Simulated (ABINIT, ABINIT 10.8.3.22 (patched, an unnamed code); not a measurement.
**NaHO (R3m): G0W0 on several meshes in ABINIT**

Aim: the GW shift of NaHO (R3m) against the k mesh.

Main program and level: ABINIT 10.8.3.22 (patched build); LDA and many-body steps on it, plane waves.

Report form: the programs' logs are mostly left out.

### Step 1. The structure

It takes space group R3m (No. 160, trigonal). The conventional cell has a = 3.811 Å, b = 3.811 Å, c = 7.622 Å, α = 90.00°, β = 90.00°, γ = 120.00°. Nearest to Na lie 3 H at 2.26 Å and 6 O at 2.44 to 2.65 Å. H has 1 O at 0.97 Å and 3 Na at 2.26 Å nearest. Nearest to O lie 1 H at 0.97 Å and 6 Na at 2.44 to 2.65 Å. Farther neighbours and most contacts between anions are not listed.

The cell and positions are those that the Materials Project relaxed with its own functionals (PBE, PBE+U or r2SCAN), kept fixed.

### Step 2. Empty states on the mesh, 4×4×4 mesh, 63 bands

This step: ABINIT 10.8.3.22 (patched build); DFT, LDA, plane waves, norm-conserving pseudopotentials.

The sums over transitions need many empty states on a uniform mesh; this step solves for them.

Input file run.abi:

```
acell 3*1.0 Angstrom
rprim 
  1.905653384186 1.100229494321 2.540512334809
  -1.905653384186 1.100229494321 2.540512334809
  -0.000000000000 -2.200458988704 2.540512334782
ntypat 3
znucl 11 1 8
natom 3
typat 1 2 3
xred 
  0.014030000000 0.014030000000 0.014030000000
  0.613306000000 0.613306000000 0.613306000000
  0.485869000000 0.485869000000 0.485869000000
pp_dirpath "pseudos"
pseudos "Na.upf, H.upf, O.upf"
ecut 38
ngkpt 4 4 4
nshiftk 1
shiftk 0 0 0
kptopt 1
chksymbreak 0
iscf -2
irdden 1
istwfk *1
nband 63
nbdbuf 4
tolwfr 1e-09
nstep 60
prtvol 0
indata_prefix "in"
outdata_prefix "out"
tmpdata_prefix "tmp"
```

Started as:

```
$ abinit run.abi > log
```

Elapsed: 60 s, on 1 MPI rank of Arm Neoverse N1, shared host; peak memory 0.09 GiB.

Numbers from this step:

| Quantity | Value |
| --- | --- |
| gap | 3.075 eV |
| k of the valence top | 0, 0, 0 |
| k of the conduction bottom | 0, 0, 0 |
| least direct gap | 3.075 eV |
| k points computed | 13 |
| lowest point of the top converged band, above the valence top | 72.7023 eV |

On this mesh the gap is 3.075 eV.

The density comes from a self-consistent run that is not shown.

### Step 3. Screening, 4×4×4 mesh, 29 bands, screening to 114.3 eV

The RPA dielectric matrix is built and inverted for each q.

This step: RPA screening on LDA, plane waves, norm-conserving pseudopotentials.

run.abi: that of step 2 with these lines changed.

```diff
@@ -21,10 +21,11 @@
 chksymbreak 0
-iscf -2
-irdden 1
 istwfk *1
-nband 63
-nbdbuf 4
-tolwfr 1e-09
-nstep 60
-prtvol 0
+occopt 1
+irdwfk 1
+optdriver 3
+nband 29
+ecuteps 4.2
+inclvkb 2
+awtr 1
+symchi 1
 indata_prefix "in"
```

Started as:

```
$ abinit run.abi > log
```

It took 32 s on 1 MPI rank; peak memory 0.16 GiB.

This step gave:

```
ε∞ with local fields, on this mesh, along the program's q direction : 2.365
the same without local fields                                       : 2.577
plasma frequency                                                    : 26.27 eV
plane waves in the screening matrix                                 : 89
```

Local fields lower ε∞ by 8 %. On a Γ-centred mesh this coarse the value itself is usually too large, while a short band sum pulls it down.

### Step 4. 4×4×4

The self-energy is evaluated for the states that the input lists, and the levels follow from it, in one-shot runs by the linearised quasiparticle equation.

This step: G0W0 on LDA, plane waves, norm-conserving pseudopotentials.

run.abi: that of step 3 with these lines changed.

```diff
@@ -24,8 +24,15 @@
 irdwfk 1
-optdriver 3
+optdriver 4
 nband 29
+gwcalctyp 0
+ecutsigx 38
+symsigma 1
+nkptgw 1
+kptgw 
+  0.0000000000 0.0000000000 0.0000000000
+bdgw 
+  7 11
 ecuteps 4.2
-inclvkb 2
-awtr 1
-symchi 1
+irdscr 1
+ppmodel 1
 indata_prefix "in"
```

Started as:

```
$ abinit run.abi > log
```

Elapsed: 5.2 s, on 1 MPI rank; peak memory 0.16 GiB.

This step gave:

```
G0W0 gap on the points computed              : 5.98 eV
starting gap on the mesh                     : 3.075 eV
k of the valence top                         : 0, 0, 0
k of the conduction bottom                   : 0, 0, 0
Z at the valence top                         : 0.788
Z at the conduction bottom                   : 0.864
least direct G0W0 gap on the computed points : 5.98 eV
```

The gap on the mesh goes from 3.07 eV to 5.98 eV, a correction of +2.91 eV.

### Step 5. Empty states on the mesh, 6×6×6 mesh, 33 bands

This step: DFT, LDA, plane waves, norm-conserving pseudopotentials.

run.abi: that of step 4 with these lines changed.

```diff
@@ -16,3 +16,3 @@
 ecut 38
-ngkpt 4 4 4
+ngkpt 6 6 6
 nshiftk 1
@@ -21,18 +21,10 @@
 chksymbreak 0
+iscf -2
+irdden 1
 istwfk *1
-occopt 1
-irdwfk 1
-optdriver 4
-nband 29
-gwcalctyp 0
-ecutsigx 38
-symsigma 1
-nkptgw 1
-kptgw 
-  0.0000000000 0.0000000000 0.0000000000
-bdgw 
-  7 11
-ecuteps 4.2
-irdscr 1
-ppmodel 1
+nband 33
+nbdbuf 4
+tolwfr 1e-09
+nstep 60
+prtvol 0
 indata_prefix "in"
```

Started as:

```
$ abinit run.abi > log
```

The job ended after 52 s (1 MPI rank; peak memory 0.09 GiB).

This step gave:

* gap: 3.075 eV
* k of the valence top: 0, 0, 0
* k of the conduction bottom: 0, 0, 0
* least direct gap: 3.075 eV
* k points computed: 32
* lowest point of the top converged band, above the valence top: 39.31 eV

On this mesh the gap is 3.075 eV.

### Step 6. Screening, 6×6×6 mesh, 29 bands, screening to 114.3 eV

This step: RPA screening on LDA, plane waves, norm-conserving pseudopotentials.

run.abi: that of step 5 with these lines changed.

```diff
@@ -21,10 +21,11 @@
 chksymbreak 0
-iscf -2
-irdden 1
 istwfk *1
-nband 33
-nbdbuf 4
-tolwfr 1e-09
-nstep 60
-prtvol 0
+occopt 1
+irdwfk 1
+optdriver 3
+nband 29
+ecuteps 4.2
+inclvkb 2
+awtr 1
+symchi 1
 indata_prefix "in"
```

Started as:

```
$ abinit run.abi > log
```

Elapsed: 4.2 min, on 1 MPI rank; peak memory 0.3 GiB.

This step gave:

| Property | Result |
| --- | --- |
| ε∞ with local fields, on this mesh, along the program's q direction | 2.315 |
| the same without local fields | 2.525 |
| plasma frequency | 26.27 eV |
| plane waves in the screening matrix | 89 |

### Step 7. 6×6×6

This step: G0W0 on LDA, plane waves, norm-conserving pseudopotentials.

run.abi: that of step 6 with these lines changed.

```diff
@@ -24,8 +24,15 @@
 irdwfk 1
-optdriver 3
+optdriver 4
 nband 29
+gwcalctyp 0
+ecutsigx 38
+symsigma 1
+nkptgw 1
+kptgw 
+  0.0000000000 0.0000000000 0.0000000000
+bdgw 
+  7 11
 ecuteps 4.2
-inclvkb 2
-awtr 1
-symchi 1
+irdscr 1
+ppmodel 1
 indata_prefix "in"
```

Started as:

```
$ abinit run.abi > log
```

Elapsed: 8.5 s, on 1 MPI rank; peak memory 0.33 GiB.

Numbers from this step:

```
G0W0 gap on the points computed              : 5.963 eV
starting gap on the mesh                     : 3.075 eV
k of the valence top                         : 0, 0, 0
k of the conduction bottom                   : 0, 0, 0
Z at the valence top                         : 0.786
Z at the conduction bottom                   : 0.865
least direct G0W0 gap on the computed points : 5.963 eV
```

Against G0W0 in ABINIT (4×4×4 mesh, 29 bands, screening to 114.3 eV, Godby-Needs plasmon pole), the gap moves by −0.017 eV.

### Step 8. The runs together

Times are wall times on 1 MPI rank of Arm Neoverse N1, shared host, good to a factor of about two. A run's time includes the screening step that it read.

```csv
run,mesh,bands,screening cutoff (eV),DFT gap (eV),gap on the mesh (eV),direct (eV),ε∞ used,time
4×4×4,4×4×4,29,114.3,3.075,5.980,5.980,2.36,37 s
6×6×6,6×6×6,29,114.3,3.075,5.963,5.963,2.31,4.3 min
```

### Step 9. Summary of results

```
4×4×4        : 5.980 eV
6×6×6        : 5.963 eV
known limits : not at the basis limit; coarse k mesh
```

**Reading.** 6×6×6: −0.017 eV against 4×4×4. Bands and cutoff are finite, so the gap is not at the basis limit. The miss can reach some tenths of an eV and take either sign; the mesh is an error of its own. In the G0W0 runs levels were corrected at 1 k point alone, so a gap called «on the mesh» is the least over those, and an edge elsewhere would be missed. The 4×4×4 mesh is coarse for this cell, which bears on the long-range parts of exchange and screening.

[Paths, hosts, dates, memory and timing lines, banners, echoed tables and standing remarks are left out of the program output.]

[Logs are printed without paths, hosts, clocks, repeated set-up lines and the standing remarks that a program may print on its own settings, such as how far it seeks lower states.]

[Runs of the session that timed out or met a known fault of the program may be left out.]

[Hosts, paths, dates, database ids (printed as entryN), source tags and the programs' standing remarks are cut or masked in the printed files.]

[G0W0 gaps are taken among the corrected bands and points alone; a level outside them can change the order at an edge.]

[Where the unnamed code stands beside ABINIT at settings called matched, ABINIT's density can come from a denser mesh and the files from another edition; pairs whose starting gaps differed by over 0.03 eV were left out, so agreement reads better than it is.]
